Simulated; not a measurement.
# NiO: which magnetic order is lowest, part 2 of 2

Wanted: the moments of NiO and the energy of each order that was tried.

Plane-wave spin-polarised DFT; first run at PBEsol with U = 6 eV on Ni d; each input names its own settings.

So far, largest site moment (μB): step 2 (order 1, typed as ferro +) 1.71; step 3 (order 2, typed as antiferro q=(0,1/2,1/2) +−) 1.71; step 4 (start 3: antiferro q=(0,0,1/2) +−) 1.64.

### Step 5. Run 4 (ferro +)

Level of this step: PBEsol with U = 6 eV on Ni d; plane-wave spin-polarised DFT, collinear, default PAW files, self-consistent single point.

The density is converged from the given moments; the state reached depends on that start.

An open shell under U can end in several orbital states, so this order is run again from the occupation matrices of the lowest run so far.

input.yaml

```yaml
crystal:
  lattice:
    - [0.0, 2.0859016414, 2.0859016414]
    - [2.0859016414, 0.0, 2.0859016414]
    - [2.0859016414, 2.0859016414, 0.0]
  atoms:
    - { symbol: Ni, position: [0.0, 0.0, 0.0], spin: 2.0 }
    - { symbol: O, position: [0.5, 0.5, 0.5] }
magnetization:
  spin_polarized: true
kpoints:
  mp_grid: { grid: [12, 12, 12] }
hamiltonian:
  xc: pbesol
  hubbard:
    occupation_matrices:
      a0_more:
        matrix:
          - [0.9943, 0.0, 0.0, 0.0, 0.0]
          - [0.0, 0.998, 0.0, 0.0, 0.0]
          - [0.0, 0.0, 0.998, 0.0, 0.0]
          - [0.0, 0.0, 0.0, 0.9943, 0.0]
          - [0.0, 0.0, 0.0, 0.0, 0.998]
      a0_less:
        matrix:
          - [0.1775, -0.0001, -0.0001, 0.0, 0.0002]
          - [-0.0001, 0.9965, 0.0, -0.0002, 0.0]
          - [-0.0001, 0.0, 0.9965, 0.0002, 0.0]
          - [0.0, -0.0002, 0.0002, 0.1775, 0.0]
          - [0.0002, 0.0, 0.0, 0.0, 0.9965]
    sites:
      - { site: 0, l: d, u_eff: 6.0, starting_ns: [{ spin: up, occupation_matrix: a0_more }, { spin: down, occupation_matrix: a0_less }] }
    projectors: ortho-atomic
scf:
  occupations: { method: fermi_dirac, width: 0.1 }
  lower_state_search: "off"
checkpoint:
  write: ground.run
  compress: false
  write_wavefunctions: false
  write_every: 100000
```

Started as:

```console
$ dft run input.yaml --threads 4 --pin off --max-ram 8192MiB --backend cpu --events-out ev --progress --plain --runs-dir out
```

Numbers of over 12 decimals in the logs are rounded to 6 here.

The program printed:

```text
[...]
Free energy (F): -6363.160446 eV
[...]
Internal energy: -6363.160439 eV  (E = F + TS)
E sigma→0 (E₀):  -6363.160443 eV
Entropy (-TS):   -0.000007 eV (-0.003 meV/atom)
Fermi energy:    14.677233 eV
[...]
--- Specified on-site occupations, and those of the state reported ---
  electrons in the specified blocks: 8.3271 specified, 8.2884 found
[...]
Occupation matrices written to <dir>
[key lines of the parts left out:]
SCF converged after 11 iterations
Magnetization: 2.0000 μB (13.0000 up, 11.0000 down)
```

Wall time 6.9 s (4 threads of Arm Neoverse V1, shared host); peak memory 0.52 GiB; 26 s of CPU time.

The run ends ferromagnetic, with moments up to 1.71 μB.

It ends on the same state as the earlier run of this order.

### Step 6. Run 5 (antiferro q=(0,1/2,1/2) +−)

The same order again, its shells started from the orbital state of the lowest run.

input.yaml: that of step 5 with these lines changed.

```diff
@@ -3,6 +3,8 @@
     - [0.0, 2.0859016414, 2.0859016414]
-    - [2.0859016414, 0.0, 2.0859016414]
-    - [2.0859016414, 2.0859016414, 0.0]
+    - [4.1718032828, 0.0, 4.1718032828]
+    - [4.1718032828, 2.0859016414, 2.0859016414]
   atoms:
     - { symbol: Ni, position: [0.0, 0.0, 0.0], spin: 2.0 }
+    - { symbol: Ni, position: [0.0, 0.5, 0.0], spin: -2.0 }
+    - { symbol: O, position: [0.5, 0.0, 0.5] }
     - { symbol: O, position: [0.5, 0.5, 0.5] }
@@ -11,3 +13,3 @@
 kpoints:
-  mp_grid: { grid: [12, 12, 12] }
+  mp_grid: { grid: [12, 6, 12] }
 hamiltonian:
@@ -32,2 +34,3 @@
       - { site: 0, l: d, u_eff: 6.0, starting_ns: [{ spin: up, occupation_matrix: a0_more }, { spin: down, occupation_matrix: a0_less }] }
+      - { site: 1, l: d, u_eff: 6.0, starting_ns: [{ spin: up, occupation_matrix: a0_less }, { spin: down, occupation_matrix: a0_more }] }
     projectors: ortho-atomic
```

The program printed:

```text
[...]
Crystal: 4 atoms, lattice volume = 36.303 Å³
Basis set: ecut = 420 eV, 681 PW (Γ), FFT grids on a1, a2−a3, −a1+a3
Bands: 32, of which v1, the nominal top of the filled ones, is band 24 counted from 1 (23 counted from 0)
Symmetry: 2 space group operations
k-points: 436 of 864
[...]
Starting moments: Σ|m| = 4 μB on 2 of 4 sites
[...]
Free energy (F): -12726.294671 eV
[...]
Internal energy: -12726.294659 eV  (E = F + TS)
E sigma→0 (E₀):  -12726.294665 eV
Entropy (-TS):   -0.000012 eV (-0.003 meV/atom)
Fermi energy:    14.795902 eV
[...]
--- Specified on-site occupations, and those of the state reported ---
  electrons in the specified blocks: 16.6542 specified, 16.5614 found
[...]
Occupation matrices written to <dir>
[key lines of the parts left out:]
SCF converged after 11 iterations
Magnetization: 0.0000 μB (24.0000 up, 24.0000 down)
```

Elapsed: 9.4 s, on 4 threads; peak memory 0.94 GiB; 36 s of CPU time.

The run ends antiferromagnetic, with moments up to 1.71 μB, 6.56 meV an atom above the first run in free energy.

It ends on the same state as the earlier run of this order.

### Step 7. Energies of the orders

Lowest of the starts tried; no proof of the ground state. Ranking, by row:

| typed order | final state | order kept | energy over the lowest (meV an atom) | energy (meV a magnetic atom) | largest moment (μB) | net moment (μB a cell) | atoms |
| --- | --- | --- | --- | --- | --- | --- | --- |
| antiferro q=(0,0,1/2) +- | antiferromagnetic | yes | 0 | 0 | 1.641 | 0 | 4 |
| ferro + | ferromagnetic | yes | 58.45 | 116.9 | 1.705 | 2 | 2 |
| antiferro q=(0,1/2,1/2) +- | antiferromagnetic | yes | 65.01 | 130 | 1.714 | 0 | 4 |

### Step 8. Do the couplings give these energies?

Couplings from a run on the lowest state (constrained moments), the nearest shells, then any above a tenth of the largest J:

| pair | distance (Å) | mean J (meV) | range within the shell (meV) |
| --- | --- | --- | --- |
| Ni–Ni | 2.95 | 0.628 | 0.14 |
| Ni–Ni | 4.17 | -9.29 | 0 |
| Ni–Ni | 5.11 | 0.0131 | 0 |
| Ni–Ni | 5.90 | -0.250 | 0 |
| Ni–Ni | 6.60 | -0.0174 | 0.0066 |
| Ni–Ni | 7.23 | -0.0107 | 0 |
| Ni–Ni | 7.80 | -7.1e-4 | 0 |
| Ni–Ni | 8.34 | 0.190 | 0 |

With E = −Σ J e·e over ordered pairs, summed pair by pair out to 8.85 Å, the orders cost (meV a magnetic atom):

| typed order | self-consistent | from the couplings |
| --- | --- | --- |
| antiferro q=(0,0,1/2) +- | 0.0 | 0.0 |
| ferro + | 116.9 | 105.2 |
| antiferro q=(0,1/2,1/2) +- | 130.0 | 114.9 |

### Step 9. What came out

* lowest state found: antiferromagnetic (typed antiferro q=(0,0,1/2) +−)
* largest site moment in that state: 1.64 μB
* net moment a cell in that state: 0 μB
* next state: ferromagnetic, 117 meV a magnetic atom higher

**Reading.** Of the runs that finished, the antiferromagnetic state from the start «antiferro q=(0,0,1/2) +−» lies lowest, with moments up to 1.64 μB, 117 meV a magnetic atom below the next, a ferromagnetic state. The moments on Ni change by no more than 5 % between the orders, so they keep their size. The couplings rank the orders as the self-consistent runs do; the largest miss is 15.1 meV, on an order at 130 meV.

To bear in mind: Only 3 distinct end states were reached, which is no proof of the ground state: further patterns and wavevectors are not in the ranking. The cell is a database entry; whether it is the phase that this substance takes at low temperature was not checked, so the results belong to this structure alone. The program's own search for lower states was off in the run that this rests on.

[Logs and program files are shortened in this print: banners, set-up blocks, solver, clock and traceback lines can be left out without a mark of their own.]

[Logs are printed without paths, hosts, clocks, repeated set-up lines and the standing remarks that a program may print on its own settings, such as how far it seeks lower states.]

[Hosts, paths, dates, database ids (printed as entryN), source tags and the programs' standing remarks are cut or masked in the printed files.]

[Where a cell is said to come from a database of computed structures, the database is the Materials Project.]
